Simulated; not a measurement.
# Magnetic state of EuCoGe3 from several starts

Wanted: the moments of EuCoGe3 and the energy of each order that was tried.

Main program and level: unnamed code; PBEsol with U = 6 eV on Eu f; plane-wave spin-polarised DFT, collinear, default PAW files, self-consistent single point.

Report form: the programs' logs are mostly left out.

In doubt: couplings from runs with rigid moments are approximate, which bears on exchange couplings and what follows from them.

## 1. The structure

It takes space group I4mm (No. 107, tetragonal). The conventional cell has a = 4.289 Å, b = 4.289 Å, c = 9.859 Å, α = 90.00°, β = 90.00°, γ = 90.00°. Nearest to Eu lie 12 Ge at 3.11 to 3.29 Å and 5 Co at 3.35 to 3.42 Å. Co has 5 Ge at 2.27 to 2.33 Å and 5 Eu at 3.35 to 3.42 Å nearest. Nearest to Ge lie 1 Co at 2.27 Å and 4 Ge at 2.76 Å and 4 Eu at 3.11 Å. Nearest to Ge lie 2 Co at 2.33 Å and 6 Ge at 2.76 to 3.03 Å and 4 Eu at 3.24 to 3.29 Å. Farther neighbours are not listed.

As a file:

```cif
data_structure
_symmetry_space_group_name_H-M 'I4mm'
_symmetry_Int_Tables_number 107
_cell_length_a 4.2886
_cell_length_b 4.2886
_cell_length_c 9.8585
_cell_angle_alpha 90.000
_cell_angle_beta 90.000
_cell_angle_gamma 90.000
_cell_volume 181.32
loop_
_atom_site_label
_atom_site_type_symbol
_atom_site_symmetry_multiplicity
_atom_site_Wyckoff_symbol
_atom_site_fract_x
_atom_site_fract_y
_atom_site_fract_z
_atom_site_occupancy
Eu1 Eu 2 a 0.50000 0.50000 0.49713 1
Co1 Co 2 a 0.50000 0.50000 0.15732 1
Ge1 Ge 2 a 0.00000 0.00000 0.42741 1
Ge2 Ge 4 b 0.00000 0.50000 0.25062 1
```

## 2. Run 1 (ferro ++)

The first start has every moment pointing the same way.

Input file input.yaml:

```yaml
crystal:
  lattice:
    - [-2.1443181821, 2.1443181821, 4.9292683347]
    - [2.1443181821, -2.1443181821, 4.9292683347]
    - [2.1443181821, 2.1443181821, -4.9292683347]
  atoms:
    - { symbol: Eu, position: [0.99712673, 0.99712673, 0.0], spin: 7.0 }
    - { symbol: Co, position: [0.65732027, 0.65732027, 0.0], spin: 2.0 }
    - { symbol: Ge, position: [0.42741127, 0.42741127, 0.0] }
    - { symbol: Ge, position: [0.75062285, 0.25062285, 0.5] }
    - { symbol: Ge, position: [0.25062285, 0.75062285, 0.5] }
magnetization:
  spin_polarized: true
kpoints:
  mp_grid: { grid: [12, 12, 12] }
hamiltonian:
  xc: pbesol
  hubbard: { sites: [{ species: Eu, l: f, u_eff: 6.0 }] }
scf:
  occupations: { method: fermi_dirac, width: 0.05 }
  lower_state_search: "off"
checkpoint:
  write: ground.run
  compress: false
  write_wavefunctions: false
  write_every: 100000
```

Run with:

```sh
$ dft run input.yaml --threads 8 --pin off --max-ram 15360MiB --backend cpu --events-out ev --progress --plain --runs-dir out
```

Elapsed: 42 s, on 8 threads of Arm Neoverse V2, shared host; peak memory 1.5 GiB; 5.1 min of CPU time.

Site moment by atom:

| atom | site moment (μB) |
| --- | --- |
| Eu1 | 6.85 |
| Co2 | -0.07 |
| Ge3 | -0.01 |
| Ge4 | -0.01 |
| Ge5 | -0.01 |

The run ends ferromagnetic, with moments up to 6.85 μB; some typed moments fell under 0.15 μB.

## 3. Start 2: antiferro q=(1/2,1/2,1/2) +−−+

Wavevectors q are in fractions of the reciprocal vectors of the first cell as typed.

Now an order with opposed moments, at the same cutoff and smearing.

This order needs a doubled cell of 10 atoms.

input.yaml, the sections that differ from step 2:

```yaml
crystal:
  lattice:
    - [-4.2886363642, 4.2886363642, 9.8585366694]
    - [0.0, 0.0, 9.8585366694]
    - [0.0, 4.2886363642, 0.0]
  atoms:
    - { symbol: Eu, position: [0.0, 0.99712673, 0.0], spin: 7.0 }
    - { symbol: Eu, position: [0.5, 0.99712673, 0.0], spin: -7.0 }
    - { symbol: Co, position: [0.0, 0.65732027, 0.0], spin: -2.0 }
    - { symbol: Co, position: [0.5, 0.65732027, 0.0], spin: 2.0 }
    - { symbol: Ge, position: [0.0, 0.42741127, 0.0] }
    - { symbol: Ge, position: [0.5, 0.42741127, 0.0] }
    - { symbol: Ge, position: [0.0, 0.25062285, 0.5] }
    - { symbol: Ge, position: [0.5, 0.25062285, 0.5] }
    - { symbol: Ge, position: [0.5, 0.75062285, 0.5] }
    - { symbol: Ge, position: [0.0, 0.75062285, 0.5] }
kpoints:
  mp_grid: { grid: [6, 12, 12] }
# magnetization, hamiltonian, scf, checkpoint: as in step 2
```

It took 53 s on 8 threads; peak memory 3 GiB; 6.8 min of CPU time.

Site moment by atom:

| atom | site moment (μB) |
| --- | --- |
| Eu1 | 6.85 |
| Eu2 | -6.85 |
| Co3 | -0.02 |
| Co4 | 0.02 |
| Ge5 | 0.00 |
| Ge6 | 0.00 |
| Ge7 | 0.00 |
| Ge8 | 0.00 |
| Ge9 | 0.00 |
| Ge10 | 0.00 |

The run ends antiferromagnetic, with moments up to 6.85 μB; some typed moments fell under 0.15 μB, 0.346 meV an atom below the first run in free energy.

## 4. Run 3 (antiferro q=(0,0,1/2) +−−+)

The density is converged from the given moments; the state reached depends on that start.

This order needs a doubled cell of 10 atoms.

This run holds the same structure in another cell (a 11.575 → 5.787 Å, b 9.859 → 5.787 Å, c 4.289 → 11.575 Å, α 90.0 → 136.5°, β 68.3 → 136.5°, γ 31.6 → 63.2°).

input.yaml, the sections that differ from step 3:

```yaml
crystal:
  lattice:
    - [-2.1443181821, 2.1443181821, 4.9292683347]
    - [2.1443181821, -2.1443181821, 4.9292683347]
    - [4.2886363642, 4.2886363642, -9.8585366694]
  atoms:
    - { symbol: Eu, position: [0.99712673, 0.99712673, 0.0], spin: 7.0 }
    - { symbol: Eu, position: [0.99712673, 0.99712673, 0.5], spin: -7.0 }
    - { symbol: Co, position: [0.65732027, 0.65732027, 0.0], spin: -2.0 }
    - { symbol: Co, position: [0.65732027, 0.65732027, 0.5], spin: 2.0 }
    - { symbol: Ge, position: [0.42741127, 0.42741127, 0.0] }
    - { symbol: Ge, position: [0.42741127, 0.42741127, 0.5] }
    - { symbol: Ge, position: [0.75062285, 0.25062285, 0.25] }
    - { symbol: Ge, position: [0.75062285, 0.25062285, 0.75] }
    - { symbol: Ge, position: [0.25062285, 0.75062285, 0.25] }
    - { symbol: Ge, position: [0.25062285, 0.75062285, 0.75] }
kpoints:
  mp_grid: { grid: [12, 12, 6] }
# magnetization, hamiltonian, scf, checkpoint: as in step 3
```

Wall time 69 s (8 threads); peak memory 4.2 GiB; 9 min of CPU time.

Site moment by atom:

| atom | site moment (μB) |
| --- | --- |
| Eu1 | 6.86 |
| Eu2 | -6.86 |
| Co3 | -0.03 |
| Co4 | 0.03 |
| Ge5 | 0.00 |
| Ge6 | 0.00 |
| Ge7 | 0.00 |
| Ge8 | 0.00 |
| Ge9 | 0.00 |
| Ge10 | 0.00 |

The run ends antiferromagnetic, with moments up to 6.86 μB; some typed moments fell under 0.15 μB, 0.223 meV an atom below the first run in free energy.

## 5. Run 4 (antiferro q=(0,1/2,0) +−+−)

The cell is doubled to 10 atoms to hold this order.

This run holds the same structure in another cell (b 5.787 → 11.575 Å, c 11.575 → 5.787 Å).

input.yaml, the sections that differ from step 4:

```yaml
crystal:
  lattice:
    - [-2.1443181821, 2.1443181821, 4.9292683347]
    - [4.2886363642, -4.2886363642, 9.8585366694]
    - [2.1443181821, 2.1443181821, -4.9292683347]
  atoms:
    - { symbol: Eu, position: [0.99712673, 0.498563365, 0.0], spin: 7.0 }
    - { symbol: Eu, position: [0.99712673, 0.998563365, 0.0], spin: -7.0 }
    - { symbol: Co, position: [0.65732027, 0.328660135, 0.0], spin: 2.0 }
    - { symbol: Co, position: [0.65732027, 0.828660135, 0.0], spin: -2.0 }
    - { symbol: Ge, position: [0.42741127, 0.213705635, 0.0] }
    - { symbol: Ge, position: [0.42741127, 0.713705635, 0.0] }
    - { symbol: Ge, position: [0.75062285, 0.125311425, 0.5] }
    - { symbol: Ge, position: [0.75062285, 0.625311425, 0.5] }
    - { symbol: Ge, position: [0.25062285, 0.375311425, 0.5] }
    - { symbol: Ge, position: [0.25062285, 0.875311425, 0.5] }
kpoints:
  mp_grid: { grid: [12, 6, 12] }
# magnetization, hamiltonian, scf, checkpoint: as in step 4
```

Elapsed: 1.9 min, on 8 threads; peak memory 6.1 GiB; 15 min of CPU time.

The run ends antiferromagnetic, with moments up to 6.86 μB; some typed moments fell under 0.15 μB, 0.678 meV an atom below the first run in free energy.

## 6. Order 5, typed as antiferro q=(0,1/2,0) +−−+

This order needs a doubled cell of 10 atoms.

Edit input.yaml of step 5 so:

```diff
@@ -8,4 +8,4 @@
     - { symbol: Eu, position: [0.99712673, 0.998563365, 0.0], spin: -7.0 }
-    - { symbol: Co, position: [0.65732027, 0.328660135, 0.0], spin: 2.0 }
-    - { symbol: Co, position: [0.65732027, 0.828660135, 0.0], spin: -2.0 }
+    - { symbol: Co, position: [0.65732027, 0.328660135, 0.0], spin: -2.0 }
+    - { symbol: Co, position: [0.65732027, 0.828660135, 0.0], spin: 2.0 }
     - { symbol: Ge, position: [0.42741127, 0.213705635, 0.0] }
```

Elapsed: 1.9 min, on 8 threads; peak memory 6.1 GiB; 15 min of CPU time.

The run ends antiferromagnetic, with moments up to 6.86 μB; some typed moments fell under 0.15 μB, 0.678 meV an atom below the first run in free energy.

## 7. Run 6 (antiferro q=(1/2,1/2,1/2) +−+−)

The cell is doubled to 10 atoms to hold this order.

input.yaml, the sections that differ from step 6:

```yaml
crystal:
  lattice:
    - [-4.2886363642, 4.2886363642, 9.8585366694]
    - [0.0, 0.0, 9.8585366694]
    - [0.0, 4.2886363642, 0.0]
  atoms:
    - { symbol: Eu, position: [0.0, 0.99712673, 0.0], spin: 7.0 }
    - { symbol: Eu, position: [0.5, 0.99712673, 0.0], spin: -7.0 }
    - { symbol: Co, position: [0.0, 0.65732027, 0.0], spin: 2.0 }
    - { symbol: Co, position: [0.5, 0.65732027, 0.0], spin: -2.0 }
    - { symbol: Ge, position: [0.0, 0.42741127, 0.0] }
    - { symbol: Ge, position: [0.5, 0.42741127, 0.0] }
    - { symbol: Ge, position: [0.0, 0.25062285, 0.5] }
    - { symbol: Ge, position: [0.5, 0.25062285, 0.5] }
    - { symbol: Ge, position: [0.5, 0.75062285, 0.5] }
    - { symbol: Ge, position: [0.0, 0.75062285, 0.5] }
kpoints:
  mp_grid: { grid: [6, 12, 12] }
# magnetization, hamiltonian, scf, checkpoint: as in step 6
```

Wall time 52 s (8 threads); peak memory 3 GiB.

The run ends antiferromagnetic, with moments up to 6.85 μB; some typed moments fell under 0.15 μB, 0.346 meV an atom below the first run in free energy.

## 8. Energies of the orders

Lowest of the starts tried; no proof of the ground state; magnetic atoms are those with over 0.25 μB in the lowest state with moments; «order kept» is no where a typed moment turned over or fell under 0.15 μB. Ranking, by row:

| typed order | final state | order kept | energy over the lowest (meV an atom) | energy (meV a magnetic atom) | largest moment (μB) | net moment (μB a cell) | atoms |
| --- | --- | --- | --- | --- | --- | --- | --- |
| antiferro q=(0,1/2,0) +-+- | antiferromagnetic | no | 0 | 0 | 6.857 | 0 | 10 |
| antiferro q=(0,1/2,0) +--+ | antiferromagnetic | no | 0 | 0 | 6.857 | 0 | 10 |
| antiferro q=(1/2,1/2,1/2) +--+ | antiferromagnetic | no | 0.332 | 1.659 | 6.854 | 0 | 10 |
| antiferro q=(1/2,1/2,1/2) +-+- | antiferromagnetic | no | 0.332 | 1.659 | 6.854 | 0 | 10 |
| antiferro q=(0,0,1/2) +--+ | antiferromagnetic | no | 0.455 | 2.273 | 6.856 | 0 | 10 |
| ferro ++ | ferromagnetic | no | 0.678 | 3.389 | 6.851 | 6.942 | 5 |

## 9. What came out

| Property | Result |
| --- | --- |
| lowest state found | antiferromagnetic (typed antiferro q=(0,1/2,0) +−+−) |
| largest site moment in that state | 6.86 μB |
| net moment a cell in that state | 0 μB |
| next state | antiferromagnetic, 1.66 meV a magnetic atom higher |

In words: Of the runs that finished, the antiferromagnetic state from the start «antiferro q=(0,1/2,0) +−+−» lies lowest, with moments up to 6.86 μB, 1.7 meV a magnetic atom below the next, another antiferromagnetic state. The two lowest states lie so close that the mesh, the functional or spin–orbit coupling could swap them. A coupling run on the lowest state with moments reads a negative rotation (-1.2 meV a cell at q = (0.21, -0.43, -0.21) of its cell, a point of a coarse mesh), so another order, collinear or not, may lie lower; for orders in the ranking the self-consistent energies outweigh this reading.

To bear in mind: Only free energies at a smearing of 0.05 eV are compared; with states at the Fermi level the differences shift at zero width. Only 4 distinct end states were reached, which is no proof of the ground state: further patterns and wavevectors are not in the ranking. The cell is a computed entry of a database, at its computed volume; whether it is the phase that this substance takes at low temperature was not checked, so the results belong to this structure alone. The program's own search for lower states was off in the run that this rests on. The 4f shell is half filled, so it carries no orbital moment to first order.

[Logs and program files are shortened in this print: banners, set-up blocks, solver, clock and traceback lines can be left out without a mark of their own.]

[Logs are printed without paths, hosts, clocks, repeated set-up lines and the standing remarks that a program may print on its own settings, such as how far it seeks lower states.]

[Hosts, paths, dates, database ids (printed as entryN), source tags and the programs' standing remarks are cut or masked in the printed files.]

[Where a cell is said to come from a database of computed structures, the database is the Materials Project.]
